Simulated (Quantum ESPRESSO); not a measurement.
# Monolayer T-SnSe2, strain -1 %: surface electronic structure, part 4 of 4

How far below the vacuum do the levels of monolayer T-SnSe2, strain -1 % lie, and where along the normal do they sit? Spin–orbit coupling is left out of the bands unless a step names it.

Quantum ESPRESSO 7.5; DFT, PBEsol, plane waves, ultrasoft GBRV pseudopotentials, scalar-relativistic.

So far, gap on the k-mesh (eV): step 3 (relaxing the atoms) 0.730; step 4 (self-consistent run) 0.722.

## Step 6: Bands by layer

The bands are solved at chosen points on the fixed potential, and their plane-wave coefficients give each state's share by layer.

Contents of bands.in:

```
&control
  calculation = 'bands'
  prefix = 'pes'
  outdir = './tmp'
  pseudo_dir = './pp'
  verbosity = 'high'
/
&system
  ibrav = 0
  nat = 3
  ntyp = 2
  ecutwfc = 40.0
  ecutrho = 200.0
  occupations = 'smearing'
  nbnd = 21
  smearing = 'fd'
  degauss = 0.00147
/
&electrons
  conv_thr = 1.8e-08
  mixing_beta = 0.3
  electron_maxstep = 120
  mixing_mode = 'local-TF'
  diago_full_acc = .true.
/
ATOMIC_SPECIES
Se 78.9710 se_pbesol_v1.uspp.F.UPF
Sn 118.7100 sn_pbesol_v1.4.uspp.F.UPF
CELL_PARAMETERS angstrom
 3.772890090 0.000000000 0.000000000
 -1.886445040 3.267417140 0.000000000
 0.000000000 0.000000000 18.055727680
ATOMIC_POSITIONS crystal
Se 0.333333330 0.666666670 0.588133170
Sn 0.000000000 0.000000000 0.500000000
Se 0.666666670 0.333333330 0.411866830
K_POINTS crystal
48
 0.33333333 0.33333333 0.00000000 1
 0.31666667 0.31666667 0.00000000 1
 0.30000000 0.30000000 0.00000000 1
 0.28333333 0.28333333 0.00000000 1
 0.26666667 0.26666667 0.00000000 1
 0.25000000 0.25000000 0.00000000 1
 ! [... 40 more points ...]
 0.36666667 0.26666667 0.00000000 1
 0.35000000 0.30000000 0.00000000 1
```

The run is started by

```bash
> OMP_NUM_THREADS=1 mpirun -n 4 pw.x -nk 4 -in bands.in > bands.out
```

The log of the run:

```text
[banner, memory and clock lines left out]
Program PWSCF v.7.5 starts

          URL

     Atomic positions and unit cell read from directory:
     ./tmp/pes.save/

     Message from routine setup:
     using ibrav=0 with symmetry is DISCOURAGED, use correct ibrav instead

     G-vector sticks info

     bravais-lattice index     =            0
     lattice parameter (alat)  =       7.1297  a.u.
     unit-cell volume          =    1502.0706 (a.u.)^3
     number of atoms/cell      =            3
     number of atomic types    =            2
     number of electrons       =        26.00
     number of Kohn-Sham states=           21
     kinetic-energy cutoff     =      40.0000  Ry
     charge density cutoff     =     200.0000  Ry
     Exchange-correlation= SLA  PW   PSX  PSC
                           (   1   4  10   8   0   0   0)

     celldm(1)=   7.129729  celldm(2)=   0.000000  celldm(3)=   0.000000
     celldm(4)=   0.000000  celldm(5)=   0.000000  celldm(6)=   0.000000

     crystal axes: (cart. coord. in units of alat)
               a(1) = (   1.000000   0.000000   0.000000 )
               a(2) = (  -0.500000   0.866025   0.000000 )
               a(3) = (   0.000000   0.000000   4.785649 )

     reciprocal axes: (cart. coord. in units 2 pi/alat)
               b(1) = (  1.000000  0.577351 -0.000000 )
               b(2) = (  0.000000  1.154701  0.000000 )
               b(3) = (  0.000000 -0.000000  0.208958 )

     PseudoPot. # 1 for Se read from file:
     ./pp/se_pbesol_v1.uspp.F.UPF
     Pseudo is Ultrasoft + core correction, Zval =  6.0
     Generated by new atomic code, or converted to UPF format
     Using radial grid of  877 points,  6 beta functions with:
                l(1) =   0
                l(2) =   0
                l(3) =   1
                l(4) =   1
                l(5) =   2
                l(6) =   2
     Q(r) pseudized with  8 coefficients,  rinner =    1.300   1.300   1.300
                                                       1.300   1.300

     PseudoPot. # 2 for Sn read from file:
     ./pp/sn_pbesol_v1.4.uspp.F.UPF
     Pseudo is Ultrasoft + core correction, Zval = 14.0
     Generated by new atomic code, or converted to UPF format
     Using radial grid of  891 points,  6 beta functions with:
                l(1) =   0
                l(2) =   0
                l(3) =   1
                l(4) =   1
                l(5) =   2
                l(6) =   2
     Q(r) pseudized with  8 coefficients,  rinner =    1.350   1.350   1.350
                                                       1.350   1.350

     atomic species   valence    mass     pseudopotential
     Se                6.00    78.97100     Se( 1.00)
     Sn               14.00   118.71000     Sn( 1.00)

     12 Sym. Ops., with inversion, found

                                    s                        frac. trans.

      isym =  1     identity

 cryst.   s( 1) = (     1          0          0      )
                  (     0          1          0      )
                  (     0          0          1      )

 cart.    s( 1) = (  1.0000000  0.0000000  0.0000000 )
                  (  0.0000000  1.0000000  0.0000000 )
                  (  0.0000000  0.0000000  1.0000000 )

      isym =  2     180 deg rotation - cart. axis [1,0,0]

 cryst.   s( 2) = (     1          0          0      )
                  (    -1         -1          0      )
                  (     0          0         -1      )

 cart.    s( 2) = (  1.0000000 -0.0000000  0.0000000 )
                  (  0.0000000 -1.0000000  0.0000000 )
                  (  0.0000000  0.0000000 -1.0000000 )

      isym =  3     120 deg rotation - cryst. axis [0,0,1]

 cryst.   s( 3) = (     0          1          0      )
                  (    -1         -1          0      )
                  (     0          0          1      )

 cart.    s( 3) = ( -0.5000000 -0.8660258  0.0000000 )
[...]
isym =  4     120 deg rotation - cryst. axis [0,0,-1]

 cryst.   s( 4) = (    -1         -1          0      )
[...]
cart.    s( 4) = ( -0.5000000  0.8660258  0.0000000 )
[...]
isym =  5     180 deg rotation - cryst. axis [0,1,0]

 cryst.   s( 5) = (    -1         -1          0      )
[...]
cart.    s( 5) = ( -0.5000000 -0.8660258  0.0000000 )
[...]
isym =  6     180 deg rotation - cryst. axis [1,1,0]

 cryst.   s( 6) = (     0          1          0      )
[...]
cart.    s( 6) = ( -0.5000000  0.8660258  0.0000000 )
[...]
isym =  7     inversion

 cryst.   s( 7) = (    -1          0          0      )
[...]
cart.    s( 7) = ( -1.0000000 -0.0000000  0.0000000 )
[...]
isym =  8     inv. 180 deg rotation - cart. axis [1,0,0]

 cryst.   s( 8) = (    -1          0          0      )
[...]
cart.    s( 8) = ( -1.0000000  0.0000000  0.0000000 )
[...]
isym =  9     inv. 120 deg rotation - cryst. axis [0,0,1]

 cryst.   s( 9) = (     0         -1          0      )
[...]
cart.    s( 9) = (  0.5000000  0.8660258  0.0000000 )
[...]
isym = 10     inv. 120 deg rotation - cryst. axis [0,0,-1]

 cryst.   s(10) = (     1          1          0      )
[...]
number of k points=    48  Fermi-Dirac smearing, width (Ry)=  0.0015
                       cart. coord. in units 2pi/alat
        k(    1) = (   0.3333333   0.5773505   0.0000000), wk =   0.0416667
        k(    2) = (   0.3166667   0.5484830   0.0000000), wk =   0.0416667
        k(    3) = (   0.3000000   0.5196155   0.0000000), wk =   0.0416667
        k(    4) = (   0.2833333   0.4907480   0.0000000), wk =   0.0416667
        k(    5) = (   0.2666667   0.4618804   0.0000000), wk =   0.0416667
        k(    6) = (   0.2500000   0.4330129   0.0000000), wk =   0.0416667
        k(    7) = (   0.2333333   0.4041454   0.0000000), wk =   0.0416667
        k(    8) = (   0.2166667   0.3752779   0.0000000), wk =   0.0416667
        k(    9) = (   0.2000000   0.3464103   0.0000000), wk =   0.0416667
        k(   10) = (   0.1833333   0.3175428   0.0000000), wk =   0.0416667
[...]
cryst. coord.
[...]
k(   44) = (   0.4166667   0.1666667   0.0000000), wk =   0.0416667
        k(   45) = (   0.4000000   0.2000000   0.0000000), wk =   0.0416667
        k(   46) = (   0.3833333   0.2333333   0.0000000), wk =   0.0416667
        k(   47) = (   0.3666667   0.2666667   0.0000000), wk =   0.0416667
        k(   48) = (   0.3500000   0.3000000   0.0000000), wk =   0.0416667

     Dense  grid:    71643 G-vectors     FFT dimensions: (  36,  36, 160)

     Smooth grid:    51335 G-vectors     FFT dimensions: (  30,  30, 144)

     Dynamical RAM for                 wfc:       2.06 MB

     Dynamical RAM for     wfc (w. buffer):       2.06 MB

     Dynamical RAM for           str. fact:       2.19 MB

     Dynamical RAM for           local pot:       0.00 MB

     Dynamical RAM for          nlocal pot:       5.29 MB

     Dynamical RAM for                qrad:       2.27 MB

     Dynamical RAM for          rho,v,vnew:       8.03 MB

     Dynamical RAM for           G-vectors:       4.49 MB

     Dynamical RAM for          h,s,v(r/c):       0.08 MB

     Dynamical RAM for          <psi|beta>:       0.02 MB

     Dynamical RAM for                 psi:       4.11 MB

     Dynamical RAM for                hpsi:       4.11 MB

     Dynamical RAM for                spsi:       4.11 MB

     Dynamical RAM for      wfcinit/wfcrot:       4.12 MB

     Dynamical RAM for           addusdens:      52.20 MB

     The potential is recalculated from file :
     ./tmp/pes.save/charge-density

     negative rho (up, down):  3.400E-04 0.000E+00
     Starting wfcs are   17 randomized atomic wfcs +    4 random wfcs

     Band Structure Calculation
     Davidson diagonalization with overlap

     Computing kpt #:     1  of    12 on this pool

     Computing kpt #:     2  of    12 on this pool

     Computing kpt #:     3  of    12 on this pool

     Computing kpt #:     4  of    12 on this pool

     Computing kpt #:     5  of    12 on this pool

     Computing kpt #:     6  of    12 on this pool

     Computing kpt #:     7  of    12 on this pool

     Computing kpt #:     8  of    12 on this pool

     Computing kpt #:     9  of    12 on this pool

     Computing kpt #:    10  of    12 on this pool

     Computing kpt #:    11  of    12 on this pool

     Computing kpt #:    12  of    12 on this pool

     ethr =  6.92E-11,  avg # of iterations = 71.1

     End of band structure calculation

          k = 0.3333 0.5774 0.0000 (  6453 PWs)   bands (ev):

   -22.7674 -22.7674 -22.6970 -22.6970 -22.6713 -13.3645 -13.3645  -8.9223
    -5.4831  -5.4831  -5.1147  -2.6039  -2.6039   0.1766   3.5558   3.5558
     5.0396   6.5628   7.1485   7.1485   7.2176

          k = 0.3167 0.5485 0.0000 (  6467 PWs)   bands (ev):

   -22.7726 -22.7620 -22.7000 -22.6943 -22.6711 -13.4251 -13.3187  -8.9124
    -5.5335  -5.4717  -5.0340  -2.6850  -2.5245   0.1811   3.4659   3.6377
     5.0190   6.4638   6.9594   7.1773   7.2514

          k = 0.3000 0.5196 0.0000 (  6461 PWs)   bands (ev):

   -22.7772 -22.7570 -22.7027 -22.6925 -22.6706 -13.5070 -13.2832  -8.8789
    -5.6230  -5.4247  -4.8668  -2.7743  -2.4409   0.1983   3.3578   3.7242
     4.9676   6.2944   6.6948   7.0246   7.2560

          k = 0.2833 0.4907 0.0000 (  6449 PWs)   bands (ev):

   -22.7809 -22.7524 -22.7051 -22.6916 -22.6700 -13.6096 -13.2606  -8.8184
    -5.6903  -5.3501  -4.6699  -2.8624  -2.3602   0.2302   3.2480   3.8047
     4.8913   6.1253   6.4026   6.7902   7.2046

          k = 0.2667 0.4619 0.0000 (  6443 PWs)   bands (ev):

   -22.7836 -22.7483 -22.7071 -22.6916 -22.6694 -13.7307 -13.2530  -8.7299
    -5.7178  -5.2565  -4.4588  -2.9385  -2.2886   0.2751   3.1517   3.8677
     4.7920   5.9758   6.1088   6.5427   7.0526

          k = 0.2500 0.4330 0.0000 (  6423 PWs)   bands (ev):

[...]
4.6732   5.8302   5.8513   6.3107   6.8139

          k = 0.2333 0.4041 0.0000 (  6425 PWs)   bands (ev):

[...]
4.5399   5.5782   5.7471   6.1113   6.5456

          k = 0.2167 0.3753 0.0000 (  6409 PWs)   bands (ev):

[...]
4.3980   5.3616   5.6390   5.9700   6.2791

          k = 0.2000 0.3464 0.0000 (  6395 PWs)   bands (ev):

[...]
4.2549   5.1855   5.4934   5.9170   6.0286

          k = 0.1833 0.3175 0.0000 (  6395 PWs)   bands (ev):

[...]
4.1216   5.0492   5.3148   5.8044   5.9418

[...]
k = 0.4167 0.4330 0.0000 (  6430 PWs)   bands (ev):

[...]
4.0857   4.6255   7.1647   7.2151   7.4492

          k = 0.4000 0.4619 0.0000 (  6443 PWs)   bands (ev):

[...]
4.3822   5.0050   7.2088   7.2515   7.3282

          k = 0.3833 0.4907 0.0000 (  6451 PWs)   bands (ev):

[...]
-5.8120  -5.2478  -4.6779  -2.7293  -2.4561   0.1380   3.4479   3.6149
     4.6755   5.4503   7.1317   7.2504   7.3299

          k = 0.3667 0.5196 0.0000 (  6463 PWs)   bands (ev):

   -22.7788 -22.7556 -22.7041 -22.6906 -22.6708 -13.4751 -13.3019  -8.8963
    -5.6818  -5.3744  -4.8654  -2.7165  -2.4880   0.1709   3.4499   3.6341
     4.8940   5.9329   7.0828   7.1945   7.3424

          k = 0.3500 0.5485 0.0000 (  6449 PWs)   bands (ev):

   -22.7730 -22.7616 -22.7004 -22.6938 -22.6712 -13.4177 -13.3243  -8.9146
    -5.5545  -5.4523  -5.0333  -2.6711  -2.5372   0.1777   3.4895   3.6142
     5.0092   6.3753   7.1161   7.1168   7.2987

     XML data file, pseudopotentials, collected wavefunctions

                                        0.00s GPU  (     856 calls)
```

Run time: 48 s. Hardware: 4 MPI ranks of Arm Neoverse V1, shared host; 3.2 min of CPU time.

A(k,E), total over k along the path and E. Zero: valence-band maximum.

Ten even steps from '_' (0.04 eV⁻¹) to '@' (3.69 eV⁻¹), each cell a mean:
```
++==--::::--++==::--==--==--==++++::....::------::--++++++++
____..::::::::==**++==++++++==--....::::::......::::________
________________..::--..__..::----::::..::::::::..__________
____________________..------..______________________________
____________....::::____..____....__________________________
....::::----::::..::--::..::--::::--..________________......
::::..________________..--::________::::..________..--::::::
______________________________________..::--::::--::________
____________________....::........__________......__________
______..........--++**%%@@%%++------------------::..________
====--------++**++--==##++**##**--::------======++**++======
::----------====--**##==--==****%%++::................::--::
______..::--....====..______..--::==++==--::......__________
____..--::__..====______________--..::--==++++****++::..____
..----..::--++--__________________::..____________::==----..
##++======--..______________________::::____________..--++##
--------::____________________________..--::..__....::------
__________________________________________..::::::::..______
____________________________________________________________
____________..--------::::::--------::______________________
________::--..______________________..--::..________________
::::--::..______________________________..::----------::::::
```
Columns: k along the path (Å⁻¹) from 0 to 2.63; rows upwards: E (eV) from -7.33 to 5.21.

A(k,E), top over k along the path and E. Zero: valence-band maximum.

Ten even steps from '0' (0.01 eV⁻¹) to '9' (1.21 eV⁻¹), each cell a mean:
```
432212431222222331112332224444
001121134322222201111111220000
000000000120001222111122100000
000000000002221000000000000000
000000011100000110000000000000
122232211121012222100000000111
221000000001210000220000013222
000000000000000000012222220000
000000000011211111000011000000
000111113568985333344333210000
543333565346466522333444566545
233334433573335674211001112332
000123113300000224432211000000
001220133000000021133445542000
123112420000000002100000023321
643333100000000000210000001246
222210000000000000012210012222
000000000000000000000122211000
000000000000000000000000000000
000000122222222222100000000000
000011100000000000111000000000
111100000000000000000111111111
```
Columns: k along the path (Å⁻¹) from 0 to 2.63; rows upwards: E (eV) from -7.33 to 5.21.

A(k,E), middle over k along the path and E. Zero: valence-band maximum.

Values in eV⁻¹, 12 rows by 16 columns, each cell a mean:
```
0.32 0.27 0.29 0.38 0.36 0.44 0.53 0.50 0.35 0.12 0.13 0.16 0.15 0.20 0.35 0.34
0.02 0.02 0.03 0.03 0.08 0.17 0.11 0.14 0.16 0.12 0.09 0.08 0.08 0.04 0.02 0.02
0.02 0.03 0.07 0.12 0.13 0.09 0.08 0.07 0.12 0.06 0.02 0.01 0.01 0.01 0.02 0.02
0.13 0.12 0.08 0.04 0.02 0.05 0.12 0.08 0.03 0.12 0.14 0.05 0.03 0.09 0.13 0.13
0.01 0.01 0.01 0.01 0.01 0.03 0.05 0.04 0.03 0.02 0.04 0.13 0.15 0.07 0.02 0.01
0.10 0.08 0.07 0.08 0.10 0.16 0.23 0.21 0.11 0.08 0.09 0.10 0.10 0.10 0.10 0.10
0.07 0.07 0.08 0.10 0.15 0.20 0.07 0.12 0.20 0.19 0.14 0.08 0.06 0.04 0.05 0.06
0.03 0.09 0.12 0.21 0.17 0.02 0.01 0.01 0.08 0.11 0.13 0.23 0.27 0.28 0.14 0.03
0.35 0.30 0.26 0.10 0.01 0.01 0.01 0.01 0.01 0.09 0.13 0.04 0.03 0.04 0.20 0.35
0.05 0.05 0.03 0.02 0.02 0.02 0.02 0.02 0.02 0.02 0.04 0.12 0.12 0.12 0.10 0.05
0.02 0.02 0.04 0.16 0.22 0.22 0.22 0.22 0.22 0.20 0.08 0.02 0.02 0.02 0.02 0.01
0.20 0.23 0.22 0.09 0.02 0.02 0.02 0.02 0.02 0.04 0.17 0.22 0.21 0.21 0.21 0.20
```
Columns: k along the path (Å⁻¹) from 0 to 2.63; rows upwards: E (eV) from -7.33 to 5.21.

Peaks of A(k,E) at the labelled points: for each region the eleven nearest the zero at most, each over 6 % of that point's highest, and the highest may be left out; weight and spread sum the levels within three half widths or 0.3 eV, so near peaks share levels. Peaks of the spectral function, the first 40 of 60 rows:

```csv
point,weight on,E (eV),A (1/eV),weight near the peak,rms spread of levels (eV)
K,total,-7.31,2.137,1,0
K,total,-3.87,4.565,3,0.174
K,total,-3.51,2.763,3,0.174
K,total,-0.99,4.272,2,0
K,total,1.79,2.148,1,0
K,total,5.17,4.252,2,0
K,top,-3.87,1.165,0.822,0.18
K,top,-3.51,0.842,0.822,0.18
K,top,-0.99,1.436,0.673,0
K,top,1.79,0.757,0.353,0
K,top,5.17,1.106,0.52,0
K,middle,-7.31,0.699,0.328,0
K,middle,-3.87,0.933,0.465,0.093
K,middle,-0.99,0.382,0.178,0
K,middle,1.79,0.356,0.166,0
K,middle,5.17,1.175,0.553,0
Γ,total,-5.81,2.134,1,0
Γ,total,-1.31,2.319,1,0
Γ,total,-0.47,4.839,4,0.204
Γ,total,-0.07,4.813,4,0.204
Γ,total,1.69,2.218,1,0
Γ,total,3.09,2.219,1,0
Γ,total,4.65,4.386,2,0
Γ,top,-5.81,0.578,0.271,0
Γ,top,-1.31,0.722,0.311,0
Γ,top,-0.47,1.499,1.303,0.204
Γ,top,-0.07,1.639,1.303,0.204
Γ,top,1.69,0.515,0.23,0
Γ,top,3.09,0.485,0.218,0
Γ,top,4.65,0.744,0.332,0
Γ,middle,-5.81,0.596,0.28,0
Γ,middle,-1.31,0.182,0.077,0
Γ,middle,-0.47,0.447,0.303,0.196
Γ,middle,-0.07,0.288,0.303,0.196
Γ,middle,1.69,0.312,0.142,0
Γ,middle,3.09,0.279,0.123,0
Γ,middle,4.65,1.448,0.681,0
M,total,-7.19,2.13,1,0
M,total,-4.67,2.157,1,0
M,total,-2.45,3.113,2,0.094
```

States with weight above 0.08 nearest the zero at K of the zone, within the window kept, -7.3 to 5.3 eV (levels that the program groups as degenerate share a row):

```csv
E (eV),"weight, total","weight, top","weight, middle"
-7.31,1.00,0.13,0.33
-3.87,2.00,0.50,0.43
-3.50,1.00,0.32,0.03
-0.99,2.00,0.67,0.18
1.79,1.00,0.35,0.17
5.17,2.00,0.52,0.55
```

States with weight above 0.08 nearest the zero at Γ of the zone, within the window kept, -7.3 to 5.3 eV (levels that the program groups as degenerate share a row):

```csv
E (eV),"weight, total","weight, top","weight, middle"
-5.81,1.00,0.27,0.28
-1.32,1.00,0.31,0.08
-0.47,2.00,0.61,0.19
-0.06,2.00,0.69,0.11
1.69,1.00,0.23,0.14
3.09,1.00,0.22,0.12
4.64,2.00,0.33,0.68
```

States with weight above 0.08 nearest the zero at M of the zone, within the window kept, -7.3 to 5.3 eV (levels that the program groups as degenerate share a row):

```csv
E (eV),"weight, total","weight, top","weight, middle"
-7.20,1.00,0.17,0.29
-4.67,1.00,0.27,0.15
-2.50,1.00,0.29,0.18
-2.31,1.00,0.24,0.18
-0.86,1.00,0.32,0.10
-0.38,1.00,0.38,0.02
0.72,1.00,0.28,0.19
4.02,1.00,0.26,0.10
5.26,1.00,0.32,0.15
```

## Step 7: What came out

```
ionisation potential          : 5.92 eV
electron affinity (Kohn–Sham) : 5.20 eV
```

**Reading.** The valence top of monolayer T-SnSe2, strain -1 % lies 5.92 eV below the vacuum and the lowest empty level 5.20 eV. The gap on the path is indirect, from a point between Γ and M to M. The strain counts from the parent's lattice, not from this functional's own. Spin–orbit coupling is left out, which matters for the heavy atoms here. The affinity uses the Kohn–Sham gap, which is too small, so the true affinity is lower and the true ionisation potential usually higher.

[Logs are printed without paths, hosts, clocks, repeated set-up lines and the standing remarks that a program may print on its own settings, such as how far it seeks lower states.]

[Hosts, paths, dates, database ids (printed as entryN), source tags and the programs' standing remarks are cut or masked in the printed files.]

[Maps of the electrostatic potential energy from the unnamed code leave out the sawtooth potential of an applied field or a dipole correction, so their vacuum need not be flat; work functions include it.]
